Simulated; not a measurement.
# The valence band of EuO as photoemission sees it, part 3 of 3

Wanted: projected DOS of EuO, weighted into photoemission and X-ray emission spectra, at several levels of theory.

DFT, PBE, plane-wave PAW, default files, scalar-relativistic (the session's first sound run).

So far, pressure (GPa): step 2 (the base run, PBE) -4.10; step 3 (with spin–orbit coupling, PBE spin-orbit) -4.57; step 4 (with a Hubbard U, PBE+U) 1.71; step 5 (with LDA) -13.0.

**6. Another set of PAW files (continued)**

Electronic bands along the path, in eV, zero at the Fermi level; # counts the bands kept:

```
          point  up #8  up #9  up #10  up #11  down #4  down #5  down #6  down #7
              Γ  -0.23   0.08    0.08    0.08     0.58     2.61     2.61     2.61
0.53 of the way  -0.31  -0.02   -0.02    0.09     0.58     2.70     4.04     4.04
              X  -0.36  -0.27   -0.03   -0.03    -0.33     4.04     4.15     4.23
0.47 of the way  -0.35  -0.27   -0.07    0.06     0.02     3.97     4.13     4.23
              U  -0.34  -0.27   -0.16    0.66     1.10     3.59     4.06     4.20
      jump to K  -0.34  -0.27   -0.16    0.66     1.10     3.59     4.06     4.20
0.47 of the way  -0.24  -0.22   -0.19    1.66     2.00     3.21     3.44     4.05
              Γ  -0.23   0.08    0.08    0.08     0.58     2.61     2.61     2.61
0.47 of the way  -0.20  -0.14   -0.14    1.64     2.12     2.69     3.35     3.35
              L  -0.26  -0.25   -0.22    2.11     2.94     3.57     4.02     4.02
0.53 of the way  -0.26  -0.25   -0.25    2.00     2.56     2.78     4.09     4.09
              W  -0.27  -0.27   -0.26    1.78     2.21     2.21     4.20     4.20
0.53 of the way  -0.34  -0.27   -0.12    0.23     0.34     3.80     4.15     4.25
              X  -0.36  -0.27   -0.03   -0.03    -0.33     4.04     4.15     4.23
```

Of the projections kept (Eu s, Eu d, Eu f, O s, O p, not projected), the largest for each band there; the rest of the weight can lie on other orbitals:

```
point      up #8      up #9     up #10     up #11    down #4    down #5    down #6    down #7
    Γ  Eu f 1.00  Eu f 0.83  Eu f 0.83  Eu f 0.83  Eu s 0.74  Eu d 1.00  Eu d 1.00  Eu d 1.00
    X  Eu f 1.00  Eu f 1.00  Eu f 0.89  Eu f 0.89  Eu d 1.00  Eu f 0.95  Eu f 1.00  Eu d 0.70
    U  Eu f 0.99  Eu f 1.00  Eu f 0.95  Eu d 0.54  Eu d 0.83  Eu f 0.64  Eu f 0.96  Eu f 0.97
    K  Eu f 0.99  Eu f 1.00  Eu f 0.95  Eu d 0.54  Eu d 0.83  Eu f 0.64  Eu f 0.96  Eu f 0.97
    Γ  Eu f 1.00  Eu f 0.83  Eu f 0.83  Eu f 0.83  Eu s 0.74  Eu d 1.00  Eu d 1.00  Eu d 1.00
    L  Eu f 1.00  Eu f 0.98  Eu f 1.00  Eu d 0.57  Eu d 0.62  Eu f 0.84  Eu f 0.99  Eu f 0.99
```

The two runs compared:

```
                               quantity  this run  base run  difference
DOS at the Fermi level (states/eV/cell)    1.3297    1.0612       0.269
```

Of the bands kept, 4 cross the Fermi level on this path, both spins counted.

**7. Other settings: hamiltonian.hubbard**

This step: DFT, PBE, plane-wave PAW, default files, scalar-relativistic; changed: hamiltonian.hubbard = {"sites": [{"species": "Eu", "l": "f", "u_eff": 5.0}], "double_counting": "fll"}.

Some settings are changed to see whether the read-outs move.

input.yaml

```yaml
crystal:
  lattice:
    - [0.0, 2.57195, 2.57195]
    - [2.57195, 0.0, 2.57195]
    - [2.57195, 2.57195, 0.0]
  atoms:
    - { symbol: Eu, position: [0.0, 0.0, 0.0], spin: 7.0 }
    - { symbol: O, position: [0.5, 0.5, 0.5] }
magnetization:
  spin_polarized: true
kpoints:
  mp_grid: { grid: [10, 10, 10] }
scf:
  occupations: { method: fermi_dirac, width: 0.02 }
  n_extra_bands: 8
hamiltonian:
  xc: pbe
  pseudopotentials: { kind: paw }
  hubbard: { sites: [{ species: Eu, l: f, u_eff: 5.0 }], double_counting: fll }
output:
  forces: true
  stress: true
  dos:
    projected: true
    de: 0.05
    e_range: [-36, 12]
    nscf_kmesh: { grid: [16, 16, 16] }
```

Command:

```console
$ dft run input.yaml --threads 2 --pin off --max-ram 4096MiB --backend cpu --events-out ev --progress --plain --runs-dir out
```

The job ended after 19 s (2 threads of Arm Neoverse N1, shared host; peak memory 0.41 GiB).

This step gave:

```yaml
free_energy: -9336.5957 eV
energy_at_zero_smearing: -9336.5956 eV
fermi_energy: 12.95 eV
magnetization: 7.000 μB
absolute_magnetization: 7.198 μB
site_moments: 6.742, -0.08571 μB
pressure: 1.012 GPa
share_of_occupied_states_in_no_projected_shell: 0.0013 of the occupied states in the window
dos_at_the_fermi_level: 0.0284 states/eV/cell
```

The DOS has structure finer than the step of the table below, so its rows give means over 1 eV, whole bins alone (the curve runs from -21.7 to 4.83 eV). Peaks (eV: height): total -18.5: 6.17, -16.4: 4.18, -3.1: 6.64, -0.9: 18.5; Eu 4f -0.9: 18.1; O 2p -3.1: 5.20; Eu 5d -3.6: 0.803, -0.9: 0.282, 3.4: 1.04, 4.0: 1.04; Eu 6s -19.7: 0.0544, -18.5: 0.0814, -4.1: 0.207, 4.0: 0.162.

* holds the states left over by the projection beside any projected weight of its own. The DOS by E, zero at the Fermi level; means over each step; 7 of 8 lines; values in states/eV/cell:

```
E (eV)    total    Eu 4f     O 2p    Eu 5d    Eu 6s   Eu 6p*     O 2s
   -21        0        0        0        0        0        0        0
   -20    0.700  0.00141  0.00422   0.0490   0.0231        0    0.142
   -19     2.34  0.00322   0.0249   0.0997   0.0407        0    0.344
   -18    0.958   9.3e-4  0.00459   0.0586   0.0298        0    0.240
   -17     1.06  0.00276   0.0167   0.0692   0.0144        0    0.379
   -16     2.34  0.00449   0.0258   0.0443  0.00654        0    0.357
   -15    0.596  0.00148  0.00210  0.00824   6.8e-4        0    0.197
   -14        0        0        0        0        0        0        0
   -13        0        0        0        0        0        0        0
   -12        0        0        0        0        0        0        0
   -11        0        0        0        0        0        0        0
   -10        0        0        0        0        0        0        0
    -9        0        0        0        0        0        0        0
    -8        0        0        0        0        0        0        0
    -7        0        0        0        0        0        0        0
    -6        0        0        0        0        0        0        0
    -5    0.118  0.00159   0.0700   0.0321   0.0127   8.7e-4   2.9e-4
    -4     2.28   0.0644     1.65    0.395    0.136   0.0282  0.00609
    -3     3.59    0.174     2.91    0.373   0.0199    0.113  0.00650
    -2  0.00393   7.4e-5  0.00363   7.1e-5   6.9e-7   1.5e-4        0
    -1     6.20     6.04   0.0622   0.0863  0.00183  0.00622  0.00480
     0    0.817    0.680   0.0939   0.0375  0.00105  0.00287  0.00155
     1    0.190   0.0135   0.0152    0.154  0.00444  0.00172  0.00156
     2    0.544   0.0188   0.0502    0.422   0.0339  0.00842   0.0108
     3     1.14   0.0269    0.158    0.814   0.0878   0.0238   0.0259
     4     1.33   0.0214    0.171    0.902    0.141   0.0417   0.0510
```

Side by side:

```
                               quantity  this run  base run  difference
DOS at the Fermi level (states/eV/cell)    0.0284    1.0612       -1.03
```

**8. Summary of results**

```yaml
least_gap_on_the_mesh_and_the_path: under 0.05 eV or none
strongest_listed_peak_within_13_ev_of_the_zero_at_1486p7_ev: 0.3 eV binding, mostly Eu 4f
strongest_listed_peak_within_13_ev_of_the_zero_at_21p2_ev: 4.2 eV binding, mostly O 2p
eu_4f_centre_of_the_filled_part: -0.47 eV (6.8 states an atom)
pbe_15_s_on_2_threads: no clear gap, highest Al Kα peak within 13 eV at 0.3 eV (Eu 4f)
spin_orbit_2p8_min_on_2_threads: no clear gap, highest Al Kα peak within 13 eV at 0.3 eV (Eu 4f)
u_22_s_on_2_threads: gap 0.29 eV, highest Al Kα peak within 13 eV at 1.0 eV (Eu 4f)
lda_14_s_on_2_threads: no clear gap, highest Al Kα peak within 13 eV at 0.3 eV (Eu 4f)
another_set_of_paw_files_66_s_on_2_threads: no clear gap, highest Al Kα peak within 13 eV at 0.3 eV (Eu 4f)
other_settings_19_s_on_2_threads: no clear gap, highest Al Kα peak within 13 eV at 0.8 eV (Eu 4f)
```

What this shows: EuO is without a gap at the base level, and its valence spectrum changes with photon energy as the shells' cross sections do. At 21.2 eV the valence spectrum has its highest listed peaks within 10.8 eV at 0.3 eV (Eu 4f) and 4.2 eV (O 2p). At 1486.7 eV the valence spectrum has its highest listed peak within 13 eV at 0.3 eV (Eu 4f). The shell named is the one with most of the intensity, cross sections included, not always the one with most states there. At 21.2 eV the area is led by O 2p (74 %), at 8047.8 eV by Eu 5p (90 %), a shell that the model's window at 21.2 eV leaves out. These are Kohn–Sham levels; self-energy shifts and satellites are missing. Each run has its own recipe for the spectra (widths, photon energies, in some runs the light), so peak heights and places can differ between runs for that reason too. The state is magnetic, reached from one typed start; no other magnetic start was tried. Band theory can't give the multiplets or the screened and unscreened peaks that open f shells show in photoemission, so the f part is a rough guide.

[Logs are printed without paths, hosts, clocks, repeated set-up lines and the standing remarks that a program may print on its own settings, such as how far it seeks lower states.]

[Hosts, paths, dates, database ids (printed as entryN), source tags and the programs' standing remarks are cut or masked in the printed files.]

[Maps of the electrostatic potential energy from the program leave out the sawtooth potential of an applied field or a dipole correction, so their vacuum need not be flat; work functions include it.]

[Peak lists hold at most the 14 tallest peaks of each spectrum; further lines can be left out.]
